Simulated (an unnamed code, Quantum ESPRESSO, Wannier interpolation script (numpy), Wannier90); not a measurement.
# Spin Hall response of LiPd, part 3 of 3

Aim: the intrinsic spin Hall conductivity of LiPd and its change with filling.

Quantum ESPRESSO and Wannier90; PBE, plane waves, spinors with spin–orbit coupling; Wannier interpolation.

So far. Step 8 (Sums over the zone): The model follows the run's bands within 1.5 eV of the Fermi energy to 8.2 meV r.m.s. and 36 meV at worst, inside the 50 and 400 meV that were set as limits. Step 8 (Sums over the zone): On the meshes from coarse to fine the spin Hall component z:xy at 300 K reads 764, 832 and 805 (hbar/e) S/cm. The last step changes it by about 3 %.

In doubt: a PseudoDojo file used here is known to give poor structures and forces, which bears on pressures, cells, forces and phonons.

**9. Spin Hall conductivity by postw90**

Level of this step: PBE plane-wave DFT on spinors with spin-orbit coupling, PseudoDojo norm-conserving fully relativistic potentials; Wannier interpolation, rigid bands, intrinsic parts (Wannier90).

postw90 gives one component by its own formula, as a check of size and sign.

File w.win:

```
(the same file with)
berry = true
berry_task = shc
shc_method = qiao
berry_kmesh = 18 18 12
shc_alpha = 2
shc_beta = 3
shc_gamma = 1
kubo_adpt_smr = false
kubo_smr_fixed_en_width = 0.1
fermi_energy_min = 11.0437
fermi_energy_max = 13.0437
fermi_energy_step = 0.1
```

Command:

```sh
$ OMP_NUM_THREADS=1 mpirun -n 2 postw90.x w > shc.out
```

The log of the run:

```text
[excerpt: banners, tables of k-points and intermediate centres left out]
                                    SYSTEM
                                    ------
                              Lattice Vectors (Ang)
                    a_1     2.767300   0.000000   0.000000
                    a_2    -1.383650   2.396552   0.000000
                    a_3     0.000000   0.000000   4.130600
                   Unit Cell Volume:      27.39405  (Ang^3)
                        Reciprocal-Space Vectors (Ang^-1)
                    b_1     2.270511   1.310880  -0.000000
                    b_2     0.000000   2.621760   0.000000
                    b_3     0.000000  -0.000000   1.521131
 *----------------------------------------------------------------------------*
 |   Site       Fractional Coordinate          Cartesian Coordinate (Ang)     |
 +----------------------------------------------------------------------------+
 | li   1   0.00000   0.00000   0.00000   |    0.00000   0.00000   0.00000    |
 | pd   1   0.33333   0.66667   0.50000   |   -0.00000   1.59770   2.06530    |
 *----------------------------------------------------------------------------*
 *-------------------------------- POSTW90 -----------------------------------*
 |  Number of Wannier Functions               :                26             |
 |  Number of electrons per state             :                 1             |
 |  Scissor shift applied to conduction bands :             0.000             |
 |  Number of valence bands                   :       not defined             |
 |  Fermi energy     :      21 steps from   11.044 to   13.044 eV             |
 |  Output verbosity (1=low, 5=high)          :                 1             |
 |  Timing Level (1=low, 5=high)              :                 1             |
[... cut ...]
 +----------------------------------------------------------------------------+
 | Completeness relation is fully satisfied [Eq. (B1), PRB 56, 12847 (1997)]  |
 +----------------------------------------------------------------------------+
 |                  b_k Vectors (Ang^-1) and Weights (Ang^2)                  |
 |                  ----------------------------------------                  |
 |            No.         b_k(x)      b_k(y)      b_k(z)        w_b           |
 |            ---        --------------------------------     --------        |
 +----------------------------------------------------------------------------+
 |                           b_k Directions (Ang^-1)                          |
 |                           -----------------------                          |
 |            No.           x           y           z                         |
 |            ---        --------------------------------                     |
 +----------------------------------------------------------------------------+
 Reading restart information from file w.chk :
 written on   at 20:51:15 ... done
 Reading overlaps from w.mmn in get_AA_R
 Reading spin matrices from w.spn in get_SS_R : Created
 Reading spin matrices from w.spn in get_SHC_R : Created
 Reading overlaps from w.mmn in get_SHC_R
 Properties calculated in module  b e r r y
   * Spin Hall Conductivity
     Qiao's SHC (Phys.Rev.B 98.214402)
     Fermi energy scan
 Calculation started
   k-points       wall      diff
 Interpolation grid: 18 18 12
 Using fixed smearing
       fixed smearing width    0.100 eV
 Output data files related to Spin Hall conductivity:
   * w-shc-fermiscan.dat
 All done: postw90 exiting
```

T = 0 K, mesh [18, 18, 12]. Spin Hall conductivity, x:yz against shift of the Fermi energy, zero at the Fermi energy typed for the model:

```
shift of the Fermi energy (eV)  spin Hall conductivity, x:yz ((hbar/e) S/cm)
                        -1.000                                          19.9
                        -0.900                                          36.8
                        -0.800                                           165
                        -0.700                                           128
                        -0.600                                          80.4
                        -0.500                                           116
                        -0.400                                           116
                        -0.300                                           120
                        -0.200                                           100
                        -0.100                                          56.2
                         0.000                                           151
                         0.100                                          68.1
                         0.200                                          88.6
                         0.300                                           153
                         0.400                                          84.4
                         0.500                                          76.1
                         0.600                                           120
                         0.700                                           176
                         0.800                                           149
                         0.900                                           191
                         1.000                                           307
```

The scan is centred on the Fermi energy typed for the model. At zero temperature and on this coarse mesh it is a rough check: at zero shift it gives 151, and the dense sum at 300 K gave 379 for this component, at a Fermi energy moved by -146 meV. The two also damp close pairs of states differently (0.1 and 0.02 eV), which matters where spin–orbit splittings are that small.

**10. A check by hand**

The volume an atom is 13.70 Å³, and its cube root, d = 2.39 Å, serves as a length scale. One conductance quantum over that length gives (e²/h)/d = 3.874×10⁻⁵ S / 2.39×10⁻⁸ cm = 1621 S/cm. The computed 805 (ħ/e) × S/cm is 0.50 of that. For a sample with a resistivity of 50 μΩ cm (σ = 2×10⁴ S/cm, a value assumed for the example) the spin Hall angle, θ = (2e/ħ) σ_s/σ, would be 2 × 805/20000 = 8.1 %; authors who leave out the factor 2 quote half of that.

**11. Outcome**

```json
{
  "spin Hall conductivity z:xy (spin:current,field) at 300 K": "805 (hbar/e) S/cm",
  "Wannier functions": "26, miss along the path 8.2 meV r.m.s. near the Fermi energy"
}
```

In words: The spin Hall conductivity z:xy is 805 (hbar/e) S/cm, a sizeable value. Within ±1.0 eV this spin Hall component is largest in size, about 1236, with the Fermi energy shifted by -0.25 eV; away from zero shift the mesh wasn't checked. The curvature on the map reaches about 7.0 Å². Only the intrinsic part is computed; wherever there are carriers, scattering adds side-jump and skew parts of either sign.

[Logs and program files are shortened in this print: banners, set-up blocks, solver, clock and traceback lines can be left out without a mark of their own.]

[Logs are printed without paths, hosts, clocks, repeated set-up lines and the standing remarks that a program may print on its own settings, such as how far it seeks lower states.]

[Hosts, paths, dates, database ids (printed as entryN), source tags and the programs' standing remarks are cut or masked in the printed files.]

[Where a cell is said to come from a database of computed structures, the database is the Materials Project.]

[Lattice constants of own cells that a recipe calls measured were typed without a cited source.]

[This study's Quantum ESPRESSO runs used version 7.5.]
